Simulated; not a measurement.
# hypothetical TlCrO2: exchange against strain, a fit and a prediction

How does one exchange coupling of hypothetical TlCrO2 follow strain? One row of the series is withheld as a test of the fit.

Main program and level: unnamed code; PBEsol with U = 2.1 eV on Cr d; plane-wave spin-polarised DFT, collinear, default PAW files, exchange couplings from one run's states.

## 1. Set-up

The structure is trigonal, space group P-3m1 (No. 164). Conventional cell: a = 3.041 Å, b = 3.041 Å, c = 6.498 Å, α = 90.00°, β = 90.00°, γ = 120.00°. Nearest to Cr lie 6 O at 2.01 Å. Nearest to Tl lie 6 O at 2.87 Å and 6 Tl at 3.04 Å. O has 3 Cr at 2.01 Å nearest. Relaxed from a cell built as: invented: TlCrTe2 (P-3m1) with O for Te. Farther neighbours and most contacts between anions are not listed.

## 2. The reference run

File input.yaml:

```yaml
crystal:
  lattice:
    - [3.04091968, -2.4e-07, 0.0]
    - [-1.52045963, 2.63351382, 0.0]
    - [0.0, 0.0, 12.99686034]
  atoms:
    - { symbol: Cr, position: [0.0, 0.0, 0.25], spin: 2.4 }
    - { symbol: Cr, position: [0.0, 0.0, 0.75], spin: -2.4 }
    - { symbol: Tl, position: [0.0, 0.0, 0.0] }
    - { symbol: Tl, position: [0.0, 0.0, 0.5] }
    - { symbol: O, position: [0.66666667, 0.33333333, 0.32493376] }
    - { symbol: O, position: [0.66666667, 0.33333333, 0.82493376] }
    - { symbol: O, position: [0.33333333, 0.66666667, 0.17506624] }
    - { symbol: O, position: [0.33333333, 0.66666667, 0.67506624] }
magnetization:
  spin_polarized: true
kpoints:
  mp_grid: { grid: [8, 8, 2] }
  band_path:
    path:
      - [0.0, 0.0, 0.0]
      - [0.4999999996, 9.0e-10, 0.0]
      - [0.3333333331, 0.3333333345, 0.0]
      - [0.0, 0.0, 0.0]
      - [0.0, 0.0, 0.5]
      - [0.4999999996, 9.0e-10, 0.5]
      - [0.3333333331, 0.3333333345, 0.5]
    npoints: 11
hamiltonian:
  xc: pbesol
  hubbard:
    sites: [{ species: Cr, l: d, u_eff: 2.1, starting_ns: occupation_matrices }]
scf:
  occupations: { method: fermi_dirac, width: 0.1 }
  lower_state_search: "off"
output:
  write_bands: true
  eigenstates:
    nscf_kmesh: { grid: [8, 8, 2] }
    top_band: c78
    exchange_couplings: { magnetic: [{ species: Cr }] }
checkpoint:
  read: ground.run
```

The run is started by

```console
$ dft run input.yaml --threads 2 --pin off --max-ram 5120MiB --backend cpu --events-out ev --progress --plain --runs-dir out
```

Numbers of over 12 decimals in the logs are rounded to 6 here.

What it wrote:

```text
[...]
k-point 1 ↑: bands = [... 35 lower, 10.0953, 10.1125, 10.1125, 11.7434, 14.4374, 14.5063, 14.8071, 14.8071, ... 7 higher]
  k-point 2 ↑: bands = [... 35 lower, 10.3983, 10.7642, 10.7933, 11.7534, 14.2602, 14.4896, 14.8672, 15.0344, ... 7 higher]
  k-point 19 ↓: bands = [... 35 lower, 10.2311, 10.5476, 11.1286, 11.2489, 12.2893, 12.5426, 14.2583, 14.6317, ... 7 higher]
Occupation matrices written to <dir>
[key lines of the parts left out:]
SCF converged after 12 iterations
Magnetization: -0.0000 μB (39.0000 up, 39.0000 down)
Free energy (F): -31531.239488 eV
Fermi energy:    11.801776 eV
```

Elapsed: 2.5 min, on 2 threads of Arm Neoverse V2, shared host; peak memory 1.3 GiB; 5 min of CPU time.

The state is antiferromagnetic, the couplings are taken by the formula for constrained moments, and E = −Σ J_ij e_i·e_j over ordered pairs of unit vectors. The series follows the Cr–Cr pairs at 3.04 Å that are the strongest in this run. The other runs scale the cell and the atoms with it by 1 + ε, without relaxing, and converge the same order anew.

## 3. The series

| strain ε (%) | J (meV) | mean-field temperature (K) | largest moment (μB) | cheapest rotation on the mesh | gap |
| --- | --- | --- | --- | --- | --- |
| -4 | 2.079 | 88.4 | 2.27 | not negative | none |
| -2 | 3.063 | 137 | 2.34 | not negative | none |
| -1 | 3.573 | 162 | 2.37 | not negative | none |
| 0 | 3.871 | 177 | 2.41 | not negative | none |
| +1 | ? | ? | ? | ? | ? |
| +2 | 4.274 | 197 | 2.47 | not negative | none |
| +4 | 4.408 | 205 | 2.54 | not negative | none |

The cheapest rotation is the lowest energy of a small turn of the moments; a negative one marks a state that is not the lowest by its couplings. Wanted: J at strain ε = +1 %.

## 4. The fit

J is a net of several terms, and no law is assured; as a first guess try a power of the distance, |J| ∝ d^(−n), a straight line of ln|J| against ln(1 + ε): ln|J| = a + b ln(1 + ε), with n = −b.

| x = ln(1 + ε) | y = ln\|J\| | x − x̄ | y − ȳ | fit |
| --- | --- | --- | --- | --- |
| -0.04082 | 0.7319 | -0.0388 | -0.504 | 0.8882 |
| -0.02020 | 1.119 | -0.0182 | -0.116 | 1.073 |
| -0.01005 | 1.273 | -0.00804 | 0.0377 | 1.164 |
| 0 | 1.354 | 0.00201 | 0.118 | 1.254 |
| 0.01980 | 1.453 | 0.0218 | 0.217 | 1.431 |
| 0.03922 | 1.483 | 0.0412 | 0.248 | 1.605 |

With x̄ = -0.002009 and ȳ = 1.236, least squares gives b = Σ(x − x̄)(y − ȳ)/Σ(x − x̄)² = 8.954 and a = ȳ − b x̄ = 1.254. At x = 0.009950 the line gives y = 1.343, so J = 3.83 meV.

## 5. What came out

* J predicted by the fit: 3.83 meV
* J of the withheld run: 4.10 meV
* mean-field temperature of the withheld run: 189 K
* largest moment of the withheld run: 2.44 μB
* its cheapest rotation and gap: not negative, none

The fit predicts 3.83 meV, and the withheld run gave 4.10 meV: a miss of 6.6 %. The line holds the rows used within 17 % of J, so the simple law is only rough over this range. No exponent is read from so poor a fit.

**Limits.** Computed site moments are counted inside spheres whose size follows the cell. Atoms were strained with the cell and not relaxed. Temperatures are mean-field values for classical spins, which lie above the model's own transition. Against total energies, these couplings put the other orders at 0.86 meV («ferro +», self-consistent 1.8), 29 meV («antiferro q=(0,1/2,0) +−», self-consistent 26) and 31 meV («antiferro q=(0,1/2,1/2) +−», self-consistent 28) a magnetic atom above «antiferro q=(0,0,1/2) +−» (free energies at a smearing of 0.1 eV; pairs out to 11.0 Å, the last 1 Å of which moves the sums by up to 0.89 meV; q in fractions of the reciprocal vectors of the smallest cell). The program's own search for lower states was off in the run that this rests on. This state has no gap, for one spin at least. Whether the real crystal is a metal was not checked: correlation or a distortion that this level or cell lacks can open a gap in such compounds, and a U can create order in a metal. The compound is invented; its stability against other structures was not tested.

[Logs and program files are shortened in this print: banners, set-up blocks, solver, clock and traceback lines can be left out without a mark of their own.]

[Logs are printed without paths, hosts, clocks, repeated set-up lines and the standing remarks that a program may print on its own settings, such as how far it seeks lower states.]

[Hosts, paths, dates, database ids (printed as entryN), source tags and the programs' standing remarks are cut or masked in the printed files.]

[Where a cell is said to come from a database of computed structures, the database is the Materials Project.]
